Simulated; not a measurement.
# LaMnSbO: parallel and opposed starts

Does LaMnSbO prefer parallel or opposed moments?

Main program and level: unnamed code; LDA; plane-wave spin-polarised DFT, collinear, default PAW files, self-consistent single point.

Report form: the programs' logs are mostly left out.

**1. The structure**

It takes space group P4/nmm (No. 129, tetragonal). Conventional cell: a = 4.320 Å, b = 4.320 Å, c = 9.729 Å, α = 90.00°, β = 90.00°, γ = 90.00°. Nearest to La lie 4 O at 2.43 Å. Mn has 4 Sb at 2.84 Å and 4 Mn at 3.05 Å nearest. Nearest to Sb lie 4 Mn at 2.84 Å. Nearest to O lie 4 La at 2.43 Å. Farther neighbours and most contacts between anions are not listed.

**2. Run 1 (ferro ++)**

The first start has every moment pointing the same way.

Contents of input.yaml:

```yaml
crystal:
  lattice:
    - [4.320066, 0.0, 0.0]
    - [0.0, 4.320066, 0.0]
    - [0.0, 0.0, 9.729454]
  atoms:
    - { symbol: La, position: [0.0, 0.5, 0.885753] }
    - { symbol: La, position: [0.5, 0.0, 0.114247] }
    - { symbol: Mn, position: [0.0, 0.0, 0.5], spin: 3.5 }
    - { symbol: Mn, position: [0.5, 0.5, 0.5], spin: 3.5 }
    - { symbol: Sb, position: [0.5, 0.0, 0.688779] }
    - { symbol: Sb, position: [0.0, 0.5, 0.311221] }
    - { symbol: O, position: [0.5, 0.5, 0.0] }
    - { symbol: O, position: [0.0, 0.0, 0.0] }
magnetization:
  spin_polarized: true
kpoints:
  mp_grid: { grid: [10, 10, 4] }
hamiltonian:
  xc: lda
scf:
  occupations: { method: fermi_dirac, width: 0.05 }
  lower_state_search: "off"
checkpoint:
  write: ground.run
  compress: false
  write_wavefunctions: false
  write_every: 100000
```

Run with:

```
$ dft run input.yaml --threads 4 --pin off --max-ram 8192MiB --backend cpu --events-out ev --progress --plain --runs-dir out
```

Run time: 51 s. Hardware: 4 threads of Arm Neoverse V1, shared host; peak memory 1.2 GiB.

Site moment by atom:

| atom | site moment (μB) |
| --- | --- |
| La1 | 0.01 |
| La2 | 0.01 |
| Mn3 | 3.86 |
| Mn4 | 3.86 |
| Sb5 | -0.03 |
| Sb6 | -0.03 |
| O7 | 0.01 |
| O8 | 0.01 |

The run ends ferromagnetic, with moments up to 3.86 μB.

**3. Run 2 (antiferro +−)**

Now an order with opposed moments, at the same cutoff and smearing.

Changes to input.yaml since step 2:

```diff
@@ -9,3 +9,3 @@
     - { symbol: Mn, position: [0.0, 0.0, 0.5], spin: 3.5 }
-    - { symbol: Mn, position: [0.5, 0.5, 0.5], spin: 3.5 }
+    - { symbol: Mn, position: [0.5, 0.5, 0.5], spin: -3.5 }
     - { symbol: Sb, position: [0.5, 0.0, 0.688779] }
@@ -28 +28,6 @@
   write_every: 100000
+output:
+  write_density: true
+  write_potential: true
+  elf: true
+  volumetric_format: npy
```

The job ended after 86 s (4 threads; peak memory 1.2 GiB; 5.7 min of CPU time).

Site moment by atom:

| atom | site moment (μB) |
| --- | --- |
| La1 | 0.00 |
| La2 | 0.00 |
| Mn3 | 3.83 |
| Mn4 | -3.83 |
| Sb5 | 0.00 |
| Sb6 | 0.00 |
| O7 | 0.01 |
| O8 | -0.01 |

The run ends antiferromagnetic, with moments up to 3.83 μB, 75.5 meV an atom below the first run in free energy.

Spin density in the ac plane at fractional y = 0.000, with atoms of La and Mn and Sb and O within 0.2 Å of it.

Values in e/Å³, 24 rows by 14 columns, each cell a mean:
```
0.0 0.0 0.0 0.0 0.0 0.0 0.0 0.0 0.0 0.0 0.0 0.0 0.0 0.0
0.0 0.0 0.0 0.0 0.0 0.0 0.0 0.0 0.0 0.0 0.0 0.0 0.0 0.0
0.0 0.0 0.0 0.0 0.0 0.0 0.0 0.0 0.0 0.0 0.0 0.0 0.0 0.0
0.0 0.0 0.0 0.0 0.0 0.0 0.0 0.0 0.0 0.0 0.0 0.0 0.0 0.0
0.0 0.0 0.0 0.0 0.0 0.0 0.0 0.0 0.0 0.0 0.0 0.0 0.0 0.0
0.0 0.0 0.0 0.0 0.0 0.0 0.0 0.0 0.0 0.0 0.0 0.0 0.0 0.0
0.0 0.0 0.0 0.0 0.0 0.0 0.0 0.0 0.0 0.0 0.0 0.0 0.0 0.0
0.0 0.0 0.0 0.0 0.0 0.0 0.0 0.0 0.0 0.0 0.0 0.0 0.0 0.0
0.0 0.0 0.0 0.0 0.0 0.0 0.0 0.0 0.0 0.0 0.0 0.0 0.0 0.0
0.3 0.2 0.1 0.0 0.0 0.0 0.0 0.0 0.0 0.0 0.0 0.0 0.1 0.2
2.0 1.1 0.3 0.1 0.0 0.0 0.0 0.0 0.0 0.0 0.0 0.1 0.5 1.4
6.1 3.2 0.7 0.2 0.0 0.0 0.0 0.0 0.0 0.0 0.1 0.3 1.4 4.3
4.2 2.2 0.6 0.2 0.0 0.0 0.0 0.0 0.0 0.0 0.1 0.2 1.0 2.9
0.8 0.5 0.2 0.1 0.0 0.0 0.0 0.0 0.0 0.0 0.0 0.1 0.3 0.6
0.1 0.1 0.1 0.0 0.0 0.0 0.0 0.0 0.0 0.0 0.0 0.0 0.1 0.1
0.0 0.0 0.0 0.0 0.0 0.0 0.0 0.0 0.0 0.0 0.0 0.0 0.0 0.0
0.0 0.0 0.0 0.0 0.0 0.0 0.0 0.0 0.0 0.0 0.0 0.0 0.0 0.0
0.0 0.0 0.0 0.0 0.0 0.0 0.0 0.0 0.0 0.0 0.0 0.0 0.0 0.0
0.0 0.0 0.0 0.0 0.0 0.0 0.0 0.0 0.0 0.0 0.0 0.0 0.0 0.0
0.0 0.0 0.0 0.0 0.0 0.0 0.0 0.0 0.0 0.0 0.0 0.0 0.0 0.0
0.0 0.0 0.0 0.0 0.0 0.0 0.0 0.0 0.0 0.0 0.0 0.0 0.0 0.0
0.0 0.0 0.0 0.0 0.0 0.0 0.0 0.0 0.0 0.0 0.0 0.0 0.0 0.0
0.0 0.0 0.0 0.0 0.0 0.0 0.0 0.0 0.0 0.0 0.0 0.0 0.0 0.0
0.0 0.0 0.0 0.0 0.0 0.0 0.0 0.0 0.0 0.0 0.0 0.0 0.0 0.0
```
Columns run along a (4.3 Å), rows up along c (9.7 Å). Atoms in or near the plane, at fractional coordinates: La at (0.50, 0.11), Mn at (0.00, 0.50), Sb at (0.50, 0.69), O at (0.00, 0.00).

Valence density in the ac plane at fractional y = 0.000, with atoms of La and Mn and Sb and O within 0.2 Å of it. It is the smooth field of the valence electrons, not physical close to the nuclei.

Values in e/Å³, 24 rows by 14 columns, each cell a mean:
```
 5  3  1  0  0  0  0  0  0  0  0  0  2  4
 1  1  0  0  0  0  0  0  0  0  0  0  1  1
 0  0  0  0  0  0  0  0  0  0  0  0  0  0
 0  0  0  0  0  0  0  0  0  0  0  0  0  0
 0  0  0  0  0  0  0  0  0  0  0  0  0  0
 0  0  0  0  0  1  2  2  2  1  0  0  0  0
 0  0  0  0  1  3  9 13  7  2  1  0  0  0
 0  0  0  0  1  4 13 18 10  2  1  0  0  0
 0  0  0  0  1  2  4  6  3  1  0  0  0  0
 1  1  0  0  0  0  1  1  1  0  0  0  0  1
 7  4  1  0  0  0  0  0  0  0  0  0  2  5
23 12  2  0  0  0  0  0  0  0  0  1  5 16
16  9  2  0  0  0  0  0  0  0  0  1  4 11
 3  2  0  0  0  0  0  0  0  0  0  0  1  2
 0  0  0  0  0  0  0  0  0  0  0  0  0  0
 0  0  0  0  0  0  0  0  0  0  0  0  0  0
 0  0  0  0  0  0  0  0  0  0  0  0  0  0
 0  0  0  0  0  0  0  0  0  0  0  0  0  0
 0  0  0  0  0  0  1  1  1  0  0  0  0  0
 0  0  0  0  1  1  2  2  1  1  0  0  0  0
 0  0  0  0  1  2  2  1  2  1  1  0  0  0
 0  0  0  0  1  2  2  1  2  1  1  0  0  0
 3  2  1  0  1  1  2  2  2  1  1  0  1  2
 7  5  1  0  0  0  1  1  1  0  0  1  2  6
```
Columns run along a (4.3 Å), rows up along c (9.7 Å). Atoms in or near the plane, at fractional coordinates: La at (0.50, 0.11), Mn at (0.00, 0.50), Sb at (0.50, 0.69), O at (0.00, 0.00).

ELF in the ac plane at fractional y = 0.000, with atoms of La and Mn and Sb and O within 0.2 Å of it. It is the smooth field of the valence electrons, not physical close to the nuclei.

Ten even steps from '0' (0.00) to '9' (0.87), each cell a mean:
```
78951112102798
98741000002579
54211122211134
10124677653100
01357666676420
12565432346641
23664200034652
23654100024653
12554211135642
22245433455322
75224555553236
98422344432269
97411222221258
43211111111124
11111100011111
22211000011122
22110000000112
11100122210011
00013788862000
00038987996200
21149831498311
76248831497247
99636998984389
48842589742696
```
Columns run along a (4.3 Å), rows up along c (9.7 Å). Atoms in or near the plane, at fractional coordinates: La at (0.50, 0.11), Mn at (0.00, 0.50), Sb at (0.50, 0.69), O at (0.00, 0.00).

**4. Start 3: antiferro q=(0,1/2,0) +−+−**

Wavevectors q are in fractions of the reciprocal vectors of the first cell as typed.

The cell is doubled to 16 atoms to hold this order.

Contents of input.yaml:

```yaml
crystal:
  lattice:
    - [4.320066, 0.0, 0.0]
    - [0.0, 8.640132, 0.0]
    - [0.0, 0.0, 9.729454]
  atoms:
    - { symbol: La, position: [0.0, 0.25, 0.885753] }
    - { symbol: La, position: [0.0, 0.75, 0.885753] }
    - { symbol: La, position: [0.5, 0.0, 0.114247] }
    - { symbol: La, position: [0.5, 0.5, 0.114247] }
    - { symbol: Mn, position: [0.0, 0.0, 0.5], spin: 3.5 }
    - { symbol: Mn, position: [0.0, 0.5, 0.5], spin: -3.5 }
    - { symbol: Mn, position: [0.5, 0.25, 0.5], spin: 3.5 }
    - { symbol: Mn, position: [0.5, 0.75, 0.5], spin: -3.5 }
    - { symbol: Sb, position: [0.5, 0.0, 0.688779] }
    - { symbol: Sb, position: [0.5, 0.5, 0.688779] }
    - { symbol: Sb, position: [0.0, 0.25, 0.311221] }
    - { symbol: Sb, position: [0.0, 0.75, 0.311221] }
    - { symbol: O, position: [0.5, 0.25, 0.0] }
    - { symbol: O, position: [0.5, 0.75, 0.0] }
    - { symbol: O, position: [0.0, 0.0, 0.0] }
    - { symbol: O, position: [0.0, 0.5, 0.0] }
magnetization:
  spin_polarized: true
kpoints:
  mp_grid: { grid: [10, 5, 4] }
hamiltonian:
  xc: lda
scf:
  occupations: { method: fermi_dirac, width: 0.05 }
  lower_state_search: "off"
checkpoint:
  write: ground.run
  compress: false
  write_wavefunctions: false
  write_every: 100000
```

Elapsed: 88 s, on 4 threads; peak memory 3.5 GiB; 5.9 min of CPU time.

Site moment by atom:

| atom | site moment (μB) |
| --- | --- |
| La1 | 0.00 |
| La2 | 0.00 |
| La3 | 0.00 |
| La4 | 0.00 |
| Mn5 | 3.82 |
| Mn6 | -3.82 |
| Mn7 | 3.82 |
| Mn8 | -3.82 |
| Sb9 | 0.00 |
| Sb10 | 0.00 |
| Sb11 | 0.00 |
| Sb12 | 0.00 |
| O13 | 0.00 |
| O14 | 0.00 |
| O15 | 0.00 |
| O16 | 0.00 |

The run ends antiferromagnetic, with moments up to 3.82 μB, 47.1 meV an atom below the first run in free energy.

**5. Order 4, typed as antiferro q=(1/2,1/2,0) +−+−**

The density is converged from the given moments; the state reached depends on that start.

This order needs a doubled cell of 16 atoms.

This run holds the same structure in another cell (a 4.320 → 8.640 Å, b 8.640 → 6.109 Å, γ 90.0 → 45.0°).

Contents of input.yaml:

```yaml
crystal:
  lattice:
    - [8.640132, 0.0, 0.0]
    - [4.320066, 4.320066, 0.0]
    - [0.0, 0.0, 9.729454]
  atoms:
    - { symbol: La, position: [0.75, 0.5, 0.885753] }
    - { symbol: La, position: [0.25, 0.5, 0.885753] }
    - { symbol: La, position: [0.25, 0.0, 0.114247] }
    - { symbol: La, position: [0.75, 0.0, 0.114247] }
    - { symbol: Mn, position: [0.0, 0.0, 0.5], spin: 3.5 }
    - { symbol: Mn, position: [0.5, 0.0, 0.5], spin: -3.5 }
    - { symbol: Mn, position: [0.0, 0.5, 0.5], spin: 3.5 }
    - { symbol: Mn, position: [0.5, 0.5, 0.5], spin: -3.5 }
    - { symbol: Sb, position: [0.25, 0.0, 0.688779] }
    - { symbol: Sb, position: [0.75, 0.0, 0.688779] }
    - { symbol: Sb, position: [0.75, 0.5, 0.311221] }
    - { symbol: Sb, position: [0.25, 0.5, 0.311221] }
    - { symbol: O, position: [0.0, 0.5, 0.0] }
    - { symbol: O, position: [0.5, 0.5, 0.0] }
    - { symbol: O, position: [0.0, 0.0, 0.0] }
    - { symbol: O, position: [0.5, 0.0, 0.0] }
magnetization:
  spin_polarized: true
kpoints:
  mp_grid: { grid: [5, 10, 4] }
hamiltonian:
  xc: lda
scf:
  occupations: { method: fermi_dirac, width: 0.05 }
  lower_state_search: "off"
checkpoint:
  write: ground.run
  compress: false
  write_wavefunctions: false
  write_every: 100000
```

Run time: 79 s. Hardware: 4 threads; peak memory 3.1 GiB.

The run ends antiferromagnetic, with moments up to 3.85 μB, 55.1 meV an atom below the first run in free energy.

**6. Energies of the orders**

Lowest of the starts tried; no proof of the ground state. Ranking, by row:

| typed order | final state | order kept | energy over the lowest (meV an atom) | energy (meV a magnetic atom) | largest moment (μB) | net moment (μB a cell) | atoms |
| --- | --- | --- | --- | --- | --- | --- | --- |
| antiferro +- | antiferromagnetic | yes | 0 | 0 | 3.827 | 0 | 8 |
| antiferro q=(1/2,1/2,0) +-+- | antiferromagnetic | yes | 20.44 | 81.76 | 3.846 | 0 | 16 |
| antiferro q=(0,1/2,0) +-+- | antiferromagnetic | yes | 28.37 | 113.5 | 3.823 | 0 | 16 |
| ferro ++ | ferromagnetic | yes | 75.5 | 302 | 3.863 | 8.288 | 8 |

**7. Do the couplings give these energies?**

Couplings from a run on the lowest state (constrained moments), the nearest shells, then any above a tenth of the largest J:

| pair | distance (Å) | mean J (meV) | range within the shell (meV) |
| --- | --- | --- | --- |
| Mn–Mn | 3.05 | -42.2 | 0 |
| Mn–Mn | 4.32 | -24.9 | 0 |
| Mn–Mn | 6.11 | 1.90 | 0 |
| Mn–Mn | 6.83 | -0.547 | 0 |
| Mn–Mn | 8.64 | 0.646 | 0 |
| Mn–Mn | 9.16 | 0.388 | 0 |
| Mn–Mn | 9.66 | 0.0529 | 0 |
| Mn–Mn | 9.73 | -0.0486 | 0 |

With E = −Σ J e·e over ordered pairs, summed pair by pair out to 11.49 Å, the orders cost (meV a magnetic atom):

| typed order | self-consistent | from the couplings |
| --- | --- | --- |
| antiferro +- | 0.0 | 0.0 |
| antiferro q=(1/2,1/2,0) +-+- | 81.8 | -29.1 |
| antiferro q=(0,1/2,0) +-+- | 113.5 | 84.5 |
| ferro ++ | 302.0 | 339.7 |

**8. Results**

| Quantity | Value |
| --- | --- |
| lowest state found | antiferromagnetic (typed antiferro +−) |
| largest site moment in that state | 3.83 μB |
| net moment a cell in that state | 0 μB |
| next state | antiferromagnetic, 81.8 meV a magnetic atom higher |

Of the runs that finished, the antiferromagnetic state from the start «antiferro +−» lies lowest, with moments up to 3.83 μB, 82 meV a magnetic atom below the next, another antiferromagnetic state. The moments on Mn change by no more than 2 % between the orders, so they keep their size. A coupling run on the lowest state with moments reads a negative rotation (-57 meV a cell at q = (-0.50, -0.50, -0.50) of its cell, a point of a coarse mesh), so another order, collinear or not, may lie lower; for orders in the ranking the self-consistent energies outweigh this reading. The couplings rank the orders otherwise than the self-consistent runs; why was not tested.

Caveats: Only free energies at a smearing of 0.05 eV are compared; with states at the Fermi level the differences shift at zero width. Only 4 distinct end states were reached, which is no proof of the ground state: further patterns and wavevectors are not in the ranking. The cell is a computed entry of a database, at its computed volume; whether it is the phase that this substance takes at low temperature was not checked, so the results belong to this structure alone. The program's own search for lower states was off in the run that this rests on.

[Logs and program files are shortened in this print: banners, set-up blocks, solver, clock and traceback lines can be left out without a mark of their own.]

[Logs are printed without paths, hosts, clocks, repeated set-up lines and the standing remarks that a program may print on its own settings, such as how far it seeks lower states.]

[Hosts, paths, dates, database ids (printed as entryN), source tags and the programs' standing remarks are cut or masked in the printed files.]

[Where a cell is said to come from a database of computed structures, the database is the Materials Project.]
